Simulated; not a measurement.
# Nb (Im-3m): ballistic conductance, part 3 of 3

Is Nb (Im-3m) a good ballistic conductor?

unnamed code; plane-wave DFT, PBE, PAW files; ballistic transport by layer matching (Landauer), zero bias.

So far. Step 5 (Current along the normal of (111)): The ballistic conductance of the lead is 1.8e15 S/m², 0.35 % over the 1.8e15 S/m² of the last finished run, within the error estimates, leads' steps apart, of 4.2 and 2.8 %.

### Step 8. Transmission mesh of span 40 Å

This rung of the mesh ladder takes 16×16 points.

Input file input.yaml:

```yaml
crystal:
  lattice:
    - [2.8633397925, 0.0, 0.0]
    - [-0.9544465975, 2.6995826455, 0.0]
    - [0.0, 0.0, 4.6758143013]
  atoms:
    - { symbol: Nb, position: [0.0, 0.0, 0.0] }
    - { symbol: Nb, position: [0.5, 0.5, 0.5] }
hamiltonian:
  xc: pbe
scf:
  occupations: { method: fermi_dirac, width: 0.1 }
kpoints:
  mp_grid: { grid: [15, 15, 9] }
output:
  transmission:
    leads: [[0, 0]]
    kmesh: [16, 16]
    e_range: [-0.27, 0.27]
    de: 0.036
```

Started as:

```console
$ dft run input.yaml --threads 8 --pin off --max-ram 14336MiB --backend cpu --events-out ev --progress --plain --runs-dir out
```

Numbers of over 12 decimals in the logs are rounded to 6 here.

Log:

```text
[...]
Crystal: 2 atoms, lattice volume = 36.143 Å³
Basis set: ecut = 420 eV, 729 PW (Γ)
Bands: 17, of which v1, the nominal top of the filled ones, is band 13 counted from 1 (12 counted from 0)
Symmetry: 16 space group operations
[...]
k-points: 320 of 2025
[...]
SCF iter   1: F=—  HF=-9104.616386 eV  |F-HF|=—  |Δ(HF+E_count)|=         —  Δρ=3.56e-3  dr2=3.63e-3  ethr=1.77e-3  ⟨swp⟩=5.1  Hψ=23572  notcnv=0
[...]
SCF iter   6: F=-9104.615920 eV  HF=-9104.615920 eV  |F-HF|=1.66e-9  |Δ(HF+E_count)|=   2.25e-8  Δρ=2.92e-6  dr2=2.03e-9  ethr=2.08e-10  ⟨swp⟩=1.0  Hψ=15710  notcnv=0
SCF 1 converged in 6 iterations: F = -9104.615920 eV  dr2 = 2.03e-9
[...]
transmission: 64 of 584 steps passed
transmission: 120 of 584 steps passed
[...]
transmission: 584 of 584 steps passed
SCF converged after 6 iterations
Free energy (F): -9104.615920 eV
[...]
Internal energy: -9104.518494 eV  (E = F + TS)
E sigma→0 (E₀):  -9104.567207 eV
Entropy (-TS):   -0.097426 eV (-48.713 meV/atom)
Fermi energy:    17.727759 eV
[...]
--- Band table (eV; the first three rows and the last of 320) ---
  k-point 0: bands = [... 9 lower, 14.0067, 16.0589, 18.0745, 18.0746, 18.0749, 19.9851, 20.9726, 20.9733]
  k-point 1: bands = [... 9 lower, 14.0445, 16.1073, 17.9961, 18.0566, 18.1962, 19.6307, 20.8498, 20.9727]
  k-point 2: bands = [... 9 lower, 14.1282, 16.2499, 17.7781, 17.9803, 18.5567, 18.8787, 20.5852, 20.9733]
  k-point 319: bands = [... 9 lower, 14.9959, 15.5476, 16.3366, 18.0475, 19.0780, 19.3505, 19.7201, 23.4549]
--- Transmission ---
  basis      : 67 plane waves across, 8 finite elements along
  points     : 73, standing for a mesh of 16 x 16
[...]
crystal 0  : Nb2, at the sites [0, 0], period 4.6758 Å: whole cells are its period
[...]
filled         : 16.4 meV over the level at which it is neutral
    channels       : 1.878906e0 a spin
[...]
slowest decay  : 0.0353 /Å at (-0.4375, 0.1875)
```

Run time: 15 s. Hardware: 8 threads of Arm Neoverse V2, shared host; peak memory 0.46 GiB; 69 s of CPU time.

The run finished with changed settings (output.transmission.kmesh = [16, 16]); it serves as a test.

### Step 9. Transmission mesh of span 130 Å: output.transmission.kmesh = [50, 50]

This rung of the mesh ladder takes 50×50 points.

Edit input.yaml of step 8 so:

```diff
@@ -17,3 +17,3 @@
     leads: [[0, 0]]
-    kmesh: [16, 16]
+    kmesh: [50, 50]
     e_range: [-0.27, 0.27]
```

Log:

```text
[...]
Crystal: 2 atoms, lattice volume = 36.143 Å³
Basis set: ecut = 420 eV, 729 PW (Γ)
Bands: 17, of which v1, the nominal top of the filled ones, is band 13 counted from 1 (12 counted from 0)
Symmetry: 16 space group operations
[...]
k-points: 320 of 2025
[...]
SCF iter   1: F=—  HF=-9104.616386 eV  |F-HF|=—  |Δ(HF+E_count)|=         —  Δρ=3.56e-3  dr2=3.63e-3  ethr=1.77e-3  ⟨swp⟩=5.1  Hψ=23572  notcnv=0
[...]
SCF iter   6: F=-9104.615920 eV  HF=-9104.615920 eV  |F-HF|=1.66e-9  |Δ(HF+E_count)|=   2.25e-8  Δρ=2.92e-6  dr2=2.03e-9  ethr=2.08e-10  ⟨swp⟩=1.0  Hψ=15710  notcnv=0
SCF 1 converged in 6 iterations: F = -9104.615920 eV  dr2 = 2.03e-9
[...]
transmission: 528 of 5208 steps passed
transmission: 1048 of 5208 steps passed
[...]
transmission: 5208 of 5208 steps passed
SCF converged after 6 iterations
Free energy (F): -9104.615920 eV
[...]
Internal energy: -9104.518494 eV  (E = F + TS)
E sigma→0 (E₀):  -9104.567207 eV
Entropy (-TS):   -0.097426 eV (-48.713 meV/atom)
Fermi energy:    17.727759 eV
[...]
--- Band table (eV; the first three rows and the last of 320) ---
  k-point 0: bands = [... 9 lower, 14.0067, 16.0589, 18.0745, 18.0746, 18.0749, 19.9851, 20.9726, 20.9733]
  k-point 1: bands = [... 9 lower, 14.0445, 16.1073, 17.9961, 18.0566, 18.1962, 19.6307, 20.8498, 20.9727]
  k-point 2: bands = [... 9 lower, 14.1282, 16.2499, 17.7781, 17.9803, 18.5567, 18.8787, 20.5852, 20.9733]
  k-point 319: bands = [... 9 lower, 14.9959, 15.5476, 16.3366, 18.0475, 19.0780, 19.3505, 19.7201, 23.4549]
--- Transmission ---
  basis      : 67 plane waves across, 8 finite elements along
  points     : 651, standing for a mesh of 50 x 50
[...]
crystal 0  : Nb2, at the sites [0, 0], period 4.6758 Å: whole cells are its period
[...]
filled         : 23.4 meV over the level at which it is neutral
    channels       : 1.805200e0 a spin
[...]
slowest decay  : 0.0310 /Å at (0.2400, 0.1000)
```

Run time: 2.1 min. Hardware: 8 threads; peak memory 0.46 GiB.

This step gave:

```
free energy                                : -9104.6159 eV
energy at zero smearing                    : -9104.5672 eV
Fermi energy                               : 17.73 eV
cell area                                  : 7.730 Å²
estimated errors of the lead's conductance : 0, 1.4, 2.3 % (band edges, k-mesh, distance from neutral)
lead conductance per cell                  : 1.839 G₀
```

Per spin. The open channels, zone mean, lead by energy, zero at the Fermi level:

| energy (eV) | open channels, zone mean, lead |
| --- | --- |
| -0.270 | 2.16 |
| -0.234 | 2.22 |
| -0.198 | 2.20 |
| -0.162 | 2.15 |
| -0.126 | 2.10 |
| -0.090 | 1.98 |
| -0.054 | 1.94 |
| -0.018 | 1.88 |
| 0.018 | 1.81 |
| 0.054 | 1.75 |
| 0.090 | 1.68 |
| 0.126 | 1.63 |
| 0.162 | 1.58 |
| 0.198 | 1.51 |
| 0.234 | 1.43 |
| 0.270 | 1.35 |

Open channels over k1 and k2. At -0.0180 eV from the Fermi level (the log's summary may quote the solved energy on the other side of it).

Ten even steps from '0' (0.00) to '9' (3.76), each cell a mean:
```
555555422345555555556622555555
555555532324555555577732555555
555555532512555555677732455555
555555532540145555677632245555
334444422352002444344222222333
222222222565000000232222234432
522444336898666666665322577776
553002456989987777777532777765
555530011898777777777521666555
555554100787777777777403555555
555555401767777777775503555555
555555511677777777777500455555
555555401777777777789300035555
555777523677777777898742102455
567777523567776678988965542124
457775222344434432479632333333
222222222222111000155222333332
444432222577455430025323555554
555554225777555555104424555555
555555325777555555512424555555
555555424775555555551423555555
555555422755555555554422555555
```
Columns: k1 (b1) from -0.5 to 0.48; rows upwards: k2 (b2) from -0.5 to 0.48.

K parallel (0, 0); listed up to 1.5 Å⁻¹. Im kz of the slowest decaying states against energy, zero at the Fermi level:

```
energy (eV)  decay 1 (Å⁻¹)  decay 2 (Å⁻¹)  decay 3 (Å⁻¹)  decay 4 (Å⁻¹)
     -0.270          0.134          0.333          0.727           1.15
     -0.234          0.118          0.323          0.716           1.15
     -0.198         0.0993          0.313          0.704           1.15
     -0.162         0.0741          0.303          0.693           1.14
     -0.126         0.0301          0.292          0.680           1.14
     -0.090          0.281          0.667           1.14              -
     -0.054          0.269          0.654           1.13              -
     -0.018          0.257          0.640           1.13              -
      0.018          0.244          0.625           1.12              -
      0.054          0.230          0.610           1.12              -
      0.090          0.216          0.593           1.12              -
      0.126          0.200          0.576           1.11              -
      0.162          0.183          0.556           1.11              -
      0.198          0.165          0.535           1.10              -
      0.234          0.143          0.511           1.10              -
      0.270          0.118          0.483           1.09              -
```

### Step 10. Conductance against the mesh

This step: plane-wave DFT, PBE, PAW files; ballistic transport by layer matching (Landauer), zero bias; conductance against the mesh across the current.

Ballistic conductance of the lead against span of the mesh:

| span of the mesh (Å) | ballistic conductance of the lead (S/m²) |
| --- | --- |
| 20.0 | 1.6e15 |
| 40.0 | 1.9e15 |
| 80.0 | 1.8e15 |
| 130.0 | 1.8e15 |

### Step 11. Results

```json
{
  "Sharvin conductance along the normal of (100)": "1.9e15 S/m²",
  "Sharvin conductance along the normal of (110)": "1.8e15 S/m²",
  "Sharvin conductance along the normal of (111)": "1.8e15 S/m²",
  "DOS at the Fermi level per atom": "1.48 states/eV an atom",
  "r.m.s. Fermi speed": "6.2e5 m/s",
  "resistivity × relaxation time": "5.9e-22 Ω m s"
}
```

What this shows: Nb (Im-3m) conducts ballistically at 1.8 to 1.9×10¹⁵ S/m², above copper's free-electron value, G0 k_F²/4π = 1.14×10¹⁵ S/m² for k_F = 1.36 Å⁻¹. The mean over these directions is 1.9×10¹⁵ S/m²; for a spherical Fermi surface 3/(4 G/A) would give ρλ = 4.0×10⁻¹⁶ Ω m², and narrow wires want a small ρλ. The best direction conducts 4.1 % more than the worst; with an error estimate of up to 4.2 % on each value, that isn't resolved. This Fermi surface has several sheets, so the spherical formula is a guide alone. With the measured resistivity, 15.2 µΩ cm at 273 K (CRC Handbook of Chemistry and Physics, 84th ed., 2003, Electrical Resistivity of Pure Metals), ρτ gives a relaxation time of 3.9 fs and a mean free path near 2.4 nm. A ballistic conductance counts channels; it says nothing of how often electrons scatter.

[Logs are printed without paths, hosts, clocks, repeated set-up lines and the standing remarks that a program may print on its own settings, such as how far it seeks lower states.]

[Hosts, paths, dates, database ids (printed as entryN), source tags and the programs' standing remarks are cut or masked in the printed files.]
